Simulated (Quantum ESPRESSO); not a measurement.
# MoP (P-6m2): the P K absorption edge, part 3 of 4

What does one-electron theory with a core hole give for the P K edge of MoP (P-6m2)?

Quantum ESPRESSO 7.5; X-ray absorption near-edge structure, plane-wave PAW PBE, one-electron final states by a Lanczos continued fraction.

So far. Step 2 (The field without a hole): The mesh shows no gap, so the system is treated as a metal and the core electron is put at the Fermi level (neutral cell). Step 3 (Spectrum without a core hole, P atom 2): Main maxima below 24 eV (height): 1.9 eV (1.17), 4.3 eV (1.76), 9.6 eV (1.15), 11.2 eV (1.26), 19.4 eV (1.32) and 20.7 eV (1.30). A K edge sees empty p states on the absorber.

### 8. Spectrum with XCH, P atom 2

The Lanczos recursion gives the spectrum without computing empty bands; each polarisation needs a run of its own on the full k mesh. xe0 is set between filled and empty states, and states below it are cut, here at the Fermi level, which holds the excited electron. The file of filecore holds the core orbital, taken from the hole-free data set.

xspectra.in

```
&input_xspectra
   calculation='xanes_dipole', edge='K'
   prefix='x', outdir='tmp', xiabs=2, xe0=17.6
   xonly_plot=.false., x_save_file='xanes.sav'
   xniter=3000, xcheck_conv=20, xerror=0.005
   xcoordcrys=.false., xepsilon(1)=1, xepsilon(2)=0, xepsilon(3)=0
/
&plot
   xnepoint=413, xemin=-10, xemax=45, terminator=.true., cut_occ_states=.true.
   xgamma=0.4
/
&pseudos
   filecore='../P.wfc'
/
&cut_occ
   cut_desmooth=0.1, cut_stepl=0.05, cut_stepu=0.05, cut_ierror=1e-5
/
6 6 5 0 0 0
```

xspectra_1.in, as its differences from xspectra.in of step 8:

```diff
@@ -5,3 +5,3 @@
    xniter=3000, xcheck_conv=20, xerror=0.005
-   xcoordcrys=.false., xepsilon(1)=1, xepsilon(2)=0, xepsilon(3)=0
+   xcoordcrys=.false., xepsilon(1)=0, xepsilon(2)=0, xepsilon(3)=1
 /
```

Run with:

```sh
$ OMP_NUM_THREADS=1 mpirun --oversubscribe --bind-to none -np 4 xspectra.x -nk 4 -in xspectra.in > xspectra.out
```

The log of the run:

```text
     [... banner and references ...]
Reading input_file

     calculation: xanes_dipole

     xepsilon  [cartesian coordinates]:   1.000000   0.000000   0.000000

     xonly_plot: FALSE
        => complete calculation: Lanczos + spectrum plot

     filecore (core-wavefunction file): ../P.wfc

     main plot parameters:
        cut_occ_states: TRUE
        gamma_mode:  constant
        -> using xgamma [eV]:  0.40
        xemin [eV]: -10.00
        xemax [eV]:  45.00
        xnepoint:  413
        xe0 [eV]:  17.600000 (energy zero read in input file)

     WARNING: variable ef_r is obsolete

                      Reading SCF save directory: x.save

     tmp/x.save/

     Exchange-correlation= PBE
                           (   1   4   3   4   0   0   0)

     G-vector sticks info

                           Getting the Fermi energy

     From SCF save directory:
        ehomo [eV]:   17.9176 (highest occupied level)
        elumo [eV]:   18.0369 (lowest occupied level)
        ef    [eV]:   17.9176

     -> ef (in eV) will be written in x_save_file

                           Energy zero of the spectrum

     -> ef will NOT be used as energy zero of the spectrum
       (because xe0 read in input file)

     G-vector sticks info

     bravais-lattice index     =            0
     lattice parameter (alat)  =      10.5492  a.u.
     unit-cell volume          =    1162.3205 (a.u.)^3
     number of atoms/cell      =           12
     number of atomic types    =            3
     number of electrons       =       115.00
     number of Kohn-Sham states=           71
     kinetic-energy cutoff     =      49.0000  Ry
     charge density cutoff     =     340.0000  Ry
     Exchange-correlation= PBE
                           (   1   4   3   4   0   0   0)

     celldm(1)=  10.549207  celldm(2)=   0.000000  celldm(3)=   0.000000
     celldm(4)=   0.000000  celldm(5)=   0.000000  celldm(6)=   0.000000

     crystal axes: (cart. coord. in units of alat)
               a(1) = (  -0.866025   0.500000   0.000000 )
               a(2) = (  -0.866025  -0.500000   0.000000 )
               a(3) = (   0.000000   0.000000   1.143236 )

     reciprocal axes: (cart. coord. in units 2 pi/alat)
               b(1) = ( -0.577350  1.000000  0.000000 )
               b(2) = ( -0.577350 -1.000000  0.000000 )
               b(3) = (  0.000000  0.000000  0.874710 )

     PseudoPot. #1 for Mo:     Pseudo is Projector augmented-wave + core cor, Zval = 14.0

     ../pp/P.pbe-nl-kjpaw-1sch.UPF
     Pseudo is Projector augmented-wave + core cor, Zval =  6.0
     Shape of augmentation charge: PSQ
     Using radial grid of 1147 points,  4 beta functions with:
                l(1) =   0
                l(2) =   0
                l(3) =   1
                l(4) =   1
     Q(r) pseudized with 0 coefficients

     ../pp/P.pbe-nl-kjpaw.UPF
     Pseudo is Projector augmented-wave + core cor, Zval =  5.0
     Shape of augmentation charge: PSQ
     Using radial grid of 1147 points,  4 beta functions with:
                l(1) =   0
                l(2) =   0
                l(3) =   1
                l(4) =   1
     Q(r) pseudized with 0 coefficients

     atomic species   valence    mass     pseudopotential
     Mo               14.00     1.00000     Mo( 1.00)
     P0                6.00     1.00000     P ( 1.00)
     P                 5.00     1.00000     P ( 1.00)

     12 Sym. Ops. (no inversion) found

   Cartesian axes

     site n.     atom                  positions (alat units)
         1        Mo     tau(   1) = (   0.0000000   0.0000000   0.0000000  )
         2        Mo     tau(   2) = (  -0.5773503   0.0000000   0.0000000  )
         3        Mo     tau(   3) = (   0.0000000   0.0000000   0.5716180  )
         4        Mo     tau(   4) = (  -1.1547005   0.0000000   0.0000000  )
         5        Mo     tau(   5) = (  -0.5773503   0.0000000   0.5716180  )
         6        Mo     tau(   6) = (  -1.1547005   0.0000000   0.5716180  )
         7        P0     tau(   7) = (  -0.8660254  -0.1666667   0.2858090  )
         8        P      tau(   8) = (  -0.5773503   0.3333333   0.2858090  )
         9        P      tau(   9) = (  -0.8660254  -0.1666667   0.8574270  )
        10        P      tau(  10) = (  -0.2886751  -0.1666667   0.2858090  )
        11        P      tau(  11) = (  -0.5773503   0.3333333   0.8574270  )
        12        P      tau(  12) = (  -0.2886751  -0.1666667   0.8574270  )

     number of k points=   180  Marzari-Vanderbilt smearing, width (Ry)=  0.0150

     Number of k-points >= 100: set verbosity='high' to print them.

     Dense  grid:   122909 G-vectors     FFT dimensions: (  72,  72,  72)

     Smooth grid:    53927 G-vectors     FFT dimensions: (  48,  48,  54)

     The potential is recalculated from file :
     tmp/x.save/charge-density

     Starting wfcs are   84 atomic wfcs
     Checking if some PAW data can be deallocated...

               Reading core wavefunction file for the absorbing atom

     ../P.wfc successfully read

                              Attributing the PAW radii
                     for the absorbing atom [units: Bohr radius]

        PAW proj 1: r_paw(l= 0)= 2.70  (1.5*r_cut)
        PAW proj 2: r_paw(l= 0)= 2.70  (1.5*r_cut)
        PAW proj 3: r_paw(l= 1)= 2.70  (1.5*r_cut)
        PAW proj 4: r_paw(l= 1)= 2.70  (1.5*r_cut)

        NB: The calculation will not necessary use all these r_paw values.
            - For a edge in the electric-dipole approximation,
              only the r_paw(l=1) values are used.
            - For a K edge in the electric-quadrupole approximation,
              only the r_paw(l=2) values are used.

            - For a L2 or L3 edge in the electric-quadrupole approximation,

              all projectors (s, p and d) are used.

                          Starting XANES calculation
                     in the electric dipole approximation

     Method of calculation based on the Lanczos recursion algorithm
        - STEP 1: Construction of a kpoint-dependent Lanczos basis,
          in which the Hamiltonian is tridiagonal (each 'iter'
          corresponds to the calculation of one more Lanczos vector)
        - STEP 2: Calculation of the cross-section as a continued fraction
          averaged over the k-points.

     ... Begin STEP 1 ...

        Radial transition matrix element(s) used in the calculation of the
        initial vector of the Lanczos basis (|tilde{phi}_abs> normalized)
        | For PAW proj. (l=1) #1: radial matrix element =   0.020895699
        | For PAW proj. (l=1) #2: radial matrix element =   0.030474793

NB: the    45 k-point are not all listed below because npool=  4
        |-------------------------------------------------------------
        ! k-point #     1:  ( 0.0000,  0.0000,  0.0000),  0.0111,   1
        |-------------------------------------------------------------
 okvan= T
        |   Norm of the initial Lanczos vector: 0.20386822E-01
        |   Estimated error at iter     20:   1.00715904
        |   Estimated error at iter     40:   0.51605808
        |   Estimated error at iter     60:   0.42323203
        |   Estimated error at iter     80:   0.29936456
        |   Estimated error at iter    100:   0.18848807
[...]
!   => CONVERGED at iter    260 with error=  0.00230174
        |-------------------------------------------------------------
        ! k-point #     2:  ( 0.0000,  0.0000,  0.1749),  0.0111,   1
        |-------------------------------------------------------------
 okvan= T
        |   Norm of the initial Lanczos vector: 0.20386842E-01
[...]
!   => CONVERGED at iter    360 with error=  0.00389608
        |-------------------------------------------------------------
     [... 42 further k-points ...]
        ! k-point #    45:  (-0.2887, -0.1667,  0.6998),  0.0111,   1
        |-------------------------------------------------------------
 okvan= T
        |   Norm of the initial Lanczos vector: 0.20386843E-01
[...]
|   Estimated error at iter    500:   0.00953912
        |   Estimated error at iter    520:   0.00610143
        |   Estimated error at iter    540:   0.00732349
        !   => CONVERGED at iter    560 with error=  0.00498210

     Results of STEP 1 successfully written in x_save_file
     x_save_file name:
     ->  xanes.sav
     x_save_file version:  2

     ... End STEP 1 ...

     ... Begin STEP 2 ...

     The spectrum is calculated using the following parameters:
        xe0 [eV]:   17.6000
        the occupied states are elimintate from the spectrum
        xemin [eV]: -10.00
        xemax [eV]:  45.00
        xnepoint:  413
        constant broadening parameter [eV]:    0.400
        Core level energy [eV]:  -2146.
         (from electron binding energy of neutral atoms in X-ray data booklet)

     Cross-section successfully written in xanes.dat

     ... End STEP 2 ...

                                END JOB XSpectra
```

It took 4.8 min on 4 MPI ranks of Intel Xeon Platinum 8488C (Sapphire Rapids), shared host; peak memory 0.21 GiB; 19 min of CPU time.

The P K spectrum, P atom 2, excited-electron core hole (neutral cell) (energy from the energy zero of the input (xe0, at the border of filled and empty states); intensity scaled to a mean of 1 over the first 20 eV; the points at xe0, where the cut of filled states can leave a spike, are interpolated; polarised curves are means over the symmetry-equivalent atoms):

| E (eV) | isotropic | ε ⊥ c | ε ∥ c |
| --- | --- | --- | --- |
| -2.0 | 0.07 | 0.07 | 0.07 |
| -1.5 | 0.10 | 0.10 | 0.10 |
| -1.0 | 0.14 | 0.14 | 0.14 |
| -0.5 | 0.23 | 0.22 | 0.24 |
| 0.0 | 0.50 | 0.49 | 0.53 |
| 0.5 | 0.89 | 0.86 | 0.93 |
| 1.0 | 1.38 | 1.38 | 1.39 |
| 1.5 | 1.62 | 1.75 | 1.35 |
| 2.0 | 1.46 | 1.70 | 0.98 |
| 2.5 | 1.62 | 1.86 | 1.13 |
| 3.0 | 1.72 | 1.86 | 1.44 |
| 3.5 | 1.53 | 1.57 | 1.43 |
| 4.0 | 1.32 | 1.13 | 1.68 |
| 4.5 | 1.14 | 1.01 | 1.39 |
| 5.0 | 0.87 | 0.81 | 1.00 |
| 5.5 | 0.73 | 0.70 | 0.79 |
| 6.0 | 0.62 | 0.58 | 0.69 |
| 6.5 | 0.67 | 0.54 | 0.91 |
| 7.0 | 0.76 | 0.58 | 1.11 |
| 7.5 | 0.79 | 0.65 | 1.06 |
| 8.0 | 0.90 | 0.78 | 1.12 |
| 8.5 | 0.99 | 0.86 | 1.26 |
| 9.0 | 1.13 | 1.08 | 1.25 |
| 9.5 | 1.05 | 1.02 | 1.10 |
| 10.0 | 0.99 | 1.03 | 0.92 |
| 10.5 | 1.06 | 1.07 | 1.06 |
| 11.0 | 1.14 | 1.13 | 1.17 |
| 11.5 | 1.06 | 1.09 | 1.02 |
| 12.0 | 0.93 | 0.95 | 0.88 |
| 12.5 | 0.89 | 0.87 | 0.94 |
| 13.0 | 0.84 | 0.70 | 1.10 |
| 13.5 | 0.74 | 0.64 | 0.93 |
| 14.0 | 0.73 | 0.65 | 0.87 |
| 14.5 | 0.62 | 0.58 | 0.70 |
| 15.0 | 0.49 | 0.50 | 0.47 |
| 15.5 | 0.55 | 0.58 | 0.49 |
| 16.0 | 0.57 | 0.60 | 0.52 |
| 16.5 | 0.63 | 0.63 | 0.64 |
| 17.0 | 0.85 | 0.82 | 0.91 |
| 17.5 | 1.09 | 1.20 | 0.86 |
| 18.0 | 1.18 | 1.40 | 0.75 |
| 18.5 | 1.19 | 1.39 | 0.77 |
| 19.0 | 1.18 | 1.34 | 0.87 |
| 19.5 | 1.32 | 1.33 | 1.28 |
| 20.0 | 1.12 | 1.04 | 1.29 |
| 20.5 | 0.94 | 0.90 | 1.02 |
| 21.0 | 0.97 | 1.01 | 0.88 |
| 21.5 | 0.91 | 0.95 | 0.84 |
| 22.0 | 0.81 | 0.82 | 0.78 |
| 22.5 | 0.76 | 0.81 | 0.65 |
| 23.0 | 0.73 | 0.77 | 0.64 |
| 23.5 | 0.77 | 0.77 | 0.76 |
| 24.0 | 0.85 | 0.79 | 0.97 |
| 24.5 | 0.85 | 0.83 | 0.89 |
| 25.0 | 0.84 | 0.88 | 0.76 |
| 25.5 | 0.83 | 0.86 | 0.76 |
| 26.0 | 0.76 | 0.71 | 0.87 |
| 26.5 | 0.78 | 0.76 | 0.81 |
| 27.0 | 0.83 | 0.88 | 0.73 |
| 27.5 | 0.97 | 1.05 | 0.80 |
| 28.0 | 1.05 | 1.11 | 0.93 |
| 28.5 | 0.99 | 1.02 | 0.95 |
| 29.0 | 0.91 | 0.90 | 0.92 |
| 29.5 | 0.79 | 0.74 | 0.89 |
| 30.0 | 0.79 | 0.71 | 0.96 |
| 30.5 | 0.90 | 0.76 | 1.19 |
| 31.0 | 0.91 | 0.77 | 1.19 |
| 31.5 | 0.79 | 0.69 | 0.97 |
| 32.0 | 0.68 | 0.56 | 0.91 |

Main maxima below 24 eV (height): 1.5 eV (1.62), 2.8 eV (1.74), 9.1 eV (1.15), 10.8 eV (1.15), 18.3 eV (1.22) and 19.5 eV (1.32). 

The total-energy difference is 2156.24 eV. One term is added: -15.96 eV, since the hole is spin-paired here and a spin-polarised one costs that much less in the free atom (computed apart). The photon energy is then 2140.28 eV. The functional leaves an error of a few eV in such absolute values.

### 9. Another broadening

The final state's lifetime shortens with energy, so measured features broaden above the edge; the saved Lanczos coefficients are redrawn with a width that grows.

xspectra_plot.in

```
&input_xspectra
   calculation='xanes_dipole', edge='K'
   prefix='x', outdir='tmp', xiabs=2, xe0=17.6
   xonly_plot=.true., x_save_file='xanes.sav'
   xniter=3000, xcheck_conv=20, xerror=0.005
   xcoordcrys=.false., xepsilon(1)=1, xepsilon(2)=0, xepsilon(3)=0
/
&plot
   xnepoint=413, xemin=-10, xemax=45, terminator=.true., cut_occ_states=.true.
   gamma_mode='variable', gamma_energy(1)=4, gamma_energy(2)=25, gamma_value(1)=0.3, gamma_value(2)=2.5
/
&pseudos
   filecore='../P.wfc'
/
&cut_occ
   cut_desmooth=0.1, cut_stepl=0.05, cut_stepu=0.05, cut_ierror=1e-5
/
6 6 5 0 0 0
```

Run with:

```sh
$ OMP_NUM_THREADS=1 xspectra.x -in xspectra_plot.in > xspectra_plot.out
```

The log of the run:

```text
     [... banner and references ...]
Reading input_file
     -------------------------------------------------------------------------

     calculation: xanes_dipole

     xonly_plot: TRUE
        => only the spectrum plot

     main plot parameters:
        cut_occ_states: TRUE
        gamma_mode:  variable
        -> first, constant up to point ( 4.00, 0.30) [eV]
        -> then, linear up to point (25.00, 2.50) [eV]
        -> finally, constant up to xemax
        xemin [eV]: -10.00
        xemax [eV]:  45.00
        xnepoint:  413
[...]
xemin [eV]: -10.00
        xemax [eV]:  45.00
        xnepoint:  413
        energy-dependent broadening parameter:
         -> first, constant up to point ( 4.00, 0.30) [eV]
         -> then, linear up to point (25.00, 2.50) [eV]
         -> finally, constant up to xemax
        Core level energy [eV]:  -2146.
         (from electron binding energy of neutral atoms in X-ray data booklet)

     Cross-section successfully written in xanes.dat

     -------------------------------------------------------------------------
                                END JOB XSpectra
     -------------------------------------------------------------------------
[key lines of the parts left out:]
Fermi level [eV]:  17.9176
```

Wall time 5.6 s (1 MPI rank); peak memory 0.05 GiB.

With a Lorentzian half width 0.3 eV up to 4 eV, rising linearly to 2.5 eV at 25 eV, the maxima are 1.3 eV (1.77), 2.8 eV (1.88), 9.1 eV (1.03) and 19.0 eV (0.99).

### 10. Spectrum with XCH, other settings, P atom 2

A test of how far the spectrum depends on this setting.

Changed against the first core-hole run: k mesh from sound to coarse.

Changes to xspectra.in since step 8:

```diff
@@ -17,2 +17,2 @@
 /
-6 6 5 0 0 0
+3 3 2 0 0 0
```

Run with:

```sh
$ OMP_NUM_THREADS=1 mpirun --oversubscribe --bind-to none -np 4 xspectra.x -nk 4 -in xspectra.in > xspectra.out
```

The log of the run:

```text
     [... banner and references ...]
Reading input_file

     calculation: xanes_dipole

     xepsilon  [cartesian coordinates]:   1.000000   0.000000   0.000000

     xonly_plot: FALSE
        => complete calculation: Lanczos + spectrum plot

     filecore (core-wavefunction file): ../P.wfc

     main plot parameters:
        cut_occ_states: TRUE
        gamma_mode:  constant
        -> using xgamma [eV]:  0.40
        xemin [eV]: -10.00
        xemax [eV]:  45.00
        xnepoint:  413
        xe0 [eV]:  17.600000 (energy zero read in input file)

[...]
Results of STEP 1 successfully written in x_save_file
     x_save_file name:
     ->  xanes.sav
     x_save_file version:  2

     ... End STEP 1 ...

     ... Begin STEP 2 ...

     The spectrum is calculated using the following parameters:
        xe0 [eV]:   17.6000
        the occupied states are elimintate from the spectrum
        xemin [eV]: -10.00
        xemax [eV]:  45.00
        xnepoint:  413
        constant broadening parameter [eV]:    0.400
        Core level energy [eV]:  -2146.
         (from electron binding energy of neutral atoms in X-ray data booklet)

     Cross-section successfully written in xanes.dat

     ... End STEP 2 ...

                                END JOB XSpectra
```

Elapsed: 35 s, on 4 MPI ranks; peak memory 0.2 GiB; 2.3 min of CPU time.

These settings depart from the first run's and aren't meant as converged.

The scaled spectrum changes by 14 % r.m.s. The highest intensity below 16 eV goes from 2.8 eV (1.74) to 3.6 eV (1.72).

| E (eV) | first run | this run |
| --- | --- | --- |
| -2.0 | 0.07 | 0.07 |
| -0.5 | 0.23 | 0.23 |
| 1.0 | 1.38 | 1.39 |
| 2.5 | 1.62 | 1.48 |
| 4.0 | 1.32 | 1.39 |
| 5.5 | 0.73 | 0.70 |
| 7.0 | 0.76 | 0.97 |
| 8.5 | 0.99 | 0.81 |
| 10.0 | 0.99 | 1.17 |
| 11.5 | 1.06 | 1.28 |
| 13.0 | 0.84 | 0.66 |
| 14.5 | 0.62 | 0.45 |
| 16.0 | 0.57 | 0.44 |
| 17.5 | 1.09 | 1.22 |
| 19.0 | 1.18 | 1.31 |
| 20.5 | 0.94 | 0.93 |
| 22.0 | 0.81 | 0.69 |
| 23.5 | 0.77 | 0.71 |
| 25.0 | 0.84 | 0.83 |
| 26.5 | 0.78 | 0.82 |
| 28.0 | 1.05 | 1.20 |
| 29.5 | 0.79 | 0.78 |
| 31.0 | 0.91 | 0.84 |

(Part 3 of 4 ends here.)

[Banner, clock and machine lines of the logs are left out without a mark of their own.]

[Logs are printed without paths, hosts, clocks, repeated set-up lines and the standing remarks that a program may print on its own settings, such as how far it seeks lower states.]

[Hosts, paths, dates, database ids (printed as entryN), source tags and the programs' standing remarks are cut or masked in the printed files.]

[Lists of maxima count a maximum above −3 eV only where it reaches 4 % of the highest in the window and stands out from its surroundings by 2 % of it (1.5 % where it reaches 55 %); shoulders and weaker maxima are passed over, and of the rest the first, up to two pre-edge ones and the few strongest are named.]
